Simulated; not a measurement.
# GaN (P6_3mc): V_N, q = −1, part 2 of 2

One charge state (−1) of a vacancy in GaN (P6_3mc), run in a cell of 72 host atoms with 1 N taken out.

Plane-wave PAW DFT, r2SCAN and HSE06; relaxation and single points of a defect supercell at fixed charge in a uniform background.

So far. Step 3 (Levels and charges at this geometry): Under r2SCAN at the first k-point of a 2×2×2 shifted mesh, the highest filled state is spread over 12 of 71 atoms, and the lowest empty one, 1.58 eV above it, is spread over 15 of 71 atoms.

**4. Relaxing the atoms, HSE06**

Level of this step: plane-wave PAW DFT, HSE06; relaxation of all atoms of a supercell at fixed charge in a uniform background.

A change of functional changes the forces, most of all where a carrier localises, so the structure is relaxed again under HSE06.

The sampling is now one point at (¼, ¼, ¼).

Input file qm1.hrelax/input.yaml:

```yaml
crystal:
  checkpoint: "../qm1.relax.run"
  host: checkpoint
total_charge: -1
basis:
  ecutwfc: 420
  xc_grid: 2
hamiltonian:
  xc: hse06
kpoints:
  mp_grid: { grid: [1, 1, 1], shift: [0.25, 0.25, 0.25] }
scf:
  occupations: { method: fixed }
  max_iter: 60
output:
  forces: true
  charged_corrections:
    epsilon: [5.84, 5.84, 6.02]
    static_epsilon: [10.1, 10.1, 11.18]
    defect_position: [0.555556, 0.444444, 0.437946]
relax:
  f_tol: 0.03
  max_steps: 40
  escape_saddle: false
checkpoint:
  write: "../qm1.hrelax.run"
  compress: false
  write_wavefunctions: true
  write_every: 100000
```

Command:

```console
dft run input.yaml --threads 32 --pin off --max-ram 84787MiB --backend cuda --events-out ev --progress --plain --runs-dir out --max-vram 78GiB
```

Numbers of over 12 decimals in the logs are rounded to 6 here.

Output:

```text
[...]
Warning: kpoints.mp_grid.shift: disabling space-group detection — at a shift other than 0 and half a step a hybrid functional's run that is held to the crystal's symmetry can end above its lowest state, and by default nothing tells of it, so the full k-mesh [...]
[...]
exact exchange: scf.exx.singularity resolves to wigner_seitz, which cuts the screened interaction at the faces of the exchange supercell's Wigner-Seitz cell, so that each pair interacts once, at the shortest of its separations (the periodic images that this [...]
[...]
davidson cushion auto → on  (no smearing: the cushion is to keep the highest requested band from converging to the state above it; pin scf.eigensolver.cushion to override)
[...]
Crystal: 71 atoms, lattice volume = 818.710 Å³
Basis set: ecut = 420 eV, 15995 PW (Γ), exchange–correlation on 128×128×144 points (8 copies of the dense FFT grid, shifted against one another)
[...]
Free energy (F): -149664.559343 eV
[...]
Internal energy: -149664.559343 eV  (E = F + TS)
E sigma→0 (E₀):  -149664.559343 eV
Fermi energy:    11.013912 eV
[...]
--- Forces (eV/Å), atoms counted from 1 ---
  atom   1  Ga     0.00006821     0.00420502    -0.00485534
  atom   2  Ga     0.00171922     0.00324872    -0.00529376
  [... 4 atoms left out ...]
  [... 65 more lines of this table ...]
  max |Σ_I F_I| component: 1.43e-3 eV/Å
[...]
--- Band table (eV) ---
[...]
guard bands above this table: 36 of the run's 393 bands. The solve was not asked for them (output.publish_guard_bands: true or output.eigenvalues: true publishes all)
--- Relaxed structure (3 steps of the walk, 3 accepted, 0 SCFs on fresh bases) ---
  F+E_penalty+E_count = -149664.55934260 eV   max|allowed force component| = 1.567e-2 eV/Å
  atoms:
    - { symbol: Ga, position: [0.218020, 0.104272, 0.247328] }
    - { symbol: Ga, position: [0.117328, 0.227705, 0.498099] }
    [... 4 atoms left out ...]
  [... 65 more lines of this table ...]
```

It took 13 s on 1 × NVIDIA GB200 with 32 threads of Arm Neoverse V2, shared host; peak memory 2.5 GiB; 61 s of CPU time.

The steps of the relaxation:

| step | energy less that of the first step (eV) | largest force component (eV/Å) |
| --- | --- | --- |
| 1 | 0.0000 | 0.1295 |
| 2 | -0.0018 | 0.0335 |
| 3 | -0.0021 | 0.0157 |

The largest force component ends at 0.0157 eV/Å, within the tolerance of 0.03 eV/Å. The energy fell by 0.00 eV.

Neighbours of the ideal centre at the end:

```csv
atom,distance (Å)
Ga26,1.766
Ga34,1.816
Ga33,1.842
Ga57,1.844
N32,3.034
N11,3.077
N59,3.083
N58,3.088
N35,3.103
```

**5. Single point on the relaxed structure**

This run also reports how far each state near the gap is spread.

Input file qm1.hyb/input.yaml:

```yaml
crystal:
  checkpoint: "../qm1.hrelax.run"
  host: checkpoint
total_charge: -1
basis:
  ecutwfc: 420
  xc_grid: 2
hamiltonian:
  xc: hse06
kpoints:
  mp_grid: { grid: [1, 1, 1], shift: [0.25, 0.25, 0.25] }
scf:
  occupations: { method: fixed }
  max_iter: 60
output:
  forces: true
  charged_corrections:
    epsilon: [5.84, 5.84, 6.02]
    static_epsilon: [10.1, 10.1, 11.18]
    defect_position: [0.555556, 0.444444, 0.437946]
  eigenvalues: true
  eigenstates: { localisation: true }
checkpoint:
  read: "../qm1.hrelax.run"
  write: "../qm1.hyb.run"
  compress: false
  write_wavefunctions: false
  write_every: 100000
```

Output:

```text
[...]
GPU FFT provider: cuFFT
GPU libraries: cuBLAS 13.8.1, cuFFT 12.4.0, cuSOLVER 12.3.2
[...]
Crystal: 71 atoms, lattice volume = 818.710 Å³
Basis set: ecut = 420 eV, 15995 PW (Γ), exchange–correlation on 128×128×144 points (8 copies of the dense FFT grid, shifted against one another)
Bands: 393, of which v1, the nominal top of the filled ones, is band 322 counted from 1 (321 counted from 0)
Symmetry: 1 space group operations
k-points: 1
[...]
Stability of the state it starts from, as read at its close in the unpolarized treatment: not read, because the functional holds exact exchange (a hybrid, or Hartree-Fock), whose exchange loop this test does not read (fock_operator)
[...]
GPU buffer pool allocated for 294912 grid points (all kernels)
GPU transforms: local potential and band sums: pruned to the plane-wave sphere, on 64×64×72
[...]
Exchange kernel: α = 0.2500, screened, ω = 0.2079 Å⁻¹, Wigner–Seitz truncation, v(0) = 874.3708 eV·Å³, q-mesh 1×1×1, nearest image of the exchange supercell L = 9.55 Å, pair-density grid 45×45×50, without the augmentation charges, whose exchange is taken in [...]
Frozen-core exchange: fock
[...]
SCF iter   2: F=-149664.559343 eV  HF=-149664.559343 eV  |Δ(HF+E_count)|=   1.75e-8  Δρ=1.31e-6  dr2=1.94e-8  Hψ=995
SCF 1 converged in 2 iterations: F = -149664.559343 eV  dr2 = 1.94e-8
  Residual-converged pass: ⟨swp⟩=2.0  Hψ=794  notcnv=0  max |occ|·‖R‖ = 5.6e-6 eV (tolerance 6.7e-6 eV)  dr2=1.94e-8  dr2_onsite=4.75e-9  max |Δocc| = 0.0e0
[...]
hybrid outer 1: dexx = +2.300e-9 eV, tail = 4.93e-8 eV
[...]
SCF 2 converged in 5 iterations: F = -149664.559343 eV  dr2 = 2.92e-10
[...]
Free energy (F): -149664.559343 eV
[...]
Internal energy: -149664.559343 eV  (E = F + TS)
E sigma→0 (E₀):  -149664.559343 eV
Fermi energy:    11.013930 eV
[...]
--- Forces (eV/Å), atoms counted from 1 ---
  atom   1  Ga     0.00032896     0.00474712    -0.00439926
  atom   2  Ga     0.00189119     0.00336463    -0.00538610
  [... 4 atoms left out ...]
  [... 65 more lines of this table ...]
  max |Σ_I F_I| component: 1.23e-5 eV/Å
[...]
--- Band table (eV) ---
[...]
```

Wall time 7.4 s (1 × NVIDIA GB200 with 32 threads); peak memory 2.5 GiB; 36 s of CPU time.

Under HSE06 at one point at (¼, ¼, ¼), the highest filled state is spread over 11 of 71 atoms, and the lowest empty one, 2.07 eV above it, is spread over 16 of 71 atoms.

**6. Results**

* charge: −1
* total moment: none, the run has no spin polarisation
* energy gained in the first finished relaxation of this state as set up: 2.83 eV, from the randomly displaced start
* largest displacement from the ideal sites (HSE06): 0.30 Å, counted against the far atoms
* atoms nearest to the centre (HSE06): Ga 1.77, Ga 1.82, Ga 1.84, Ga 1.84, N 3.03, N 3.08, N 3.08, N 3.09, N 3.10 Å
* highest filled state at the first k-point (r2SCAN, 2×2×2 shifted mesh): spread over 12 of 71 atoms
* lowest empty state at the first k-point (r2SCAN, 2×2×2 shifted mesh): 1.58 eV above it, spread over 15 of 71 atoms
* highest filled state at the first k-point (HSE06, one point at (¼, ¼, ¼)): spread over 11 of 71 atoms
* lowest empty state at the first k-point (HSE06, one point at (¼, ¼, ¼)): 2.07 eV above it, spread over 16 of 71 atoms

At charge −1 the cell relaxes by 2.83 eV from its start (a figure that depends in part on that start) in its first finished relaxation; after the last one (HSE06) atoms stand up to 0.30 Å from the ideal sites; at the first k-point (r2SCAN, 2×2×2 shifted mesh) the highest filled state is spread over 12 of 71 atoms and the lowest empty one lies 1.58 eV above it. The energy fell by 2.830 eV from the randomly displaced start; against the sites as typed, Ga26 ends farthest off, by 0.30 Å, once the mean shift is taken out. Under r2SCAN at a 2×2×2 shifted mesh the largest force component on this structure is 0.14 eV/Å, so it isn't at rest in these settings. Under HSE06, first to last step the energy falls by 0.002 eV; the largest move, 0.009 Å, is that of Ga26. Limits (HSE06 results): one k-point off the zone centre stands for the whole zone.

[Logs are printed without paths, hosts, clocks, repeated set-up lines and the standing remarks that a program may print on its own settings, such as how far it seeks lower states.]

[Hosts, paths, dates, database ids (printed as entryN), source tags and the programs' standing remarks are cut or masked in the printed files.]

[A defect's name tells the site on which it was built; relaxed atoms can leave that site.]

[For some hosts the program warned that the k-mesh of the response run may be too coarse for force constants and the static dielectric constant; such warnings are not shown here.]
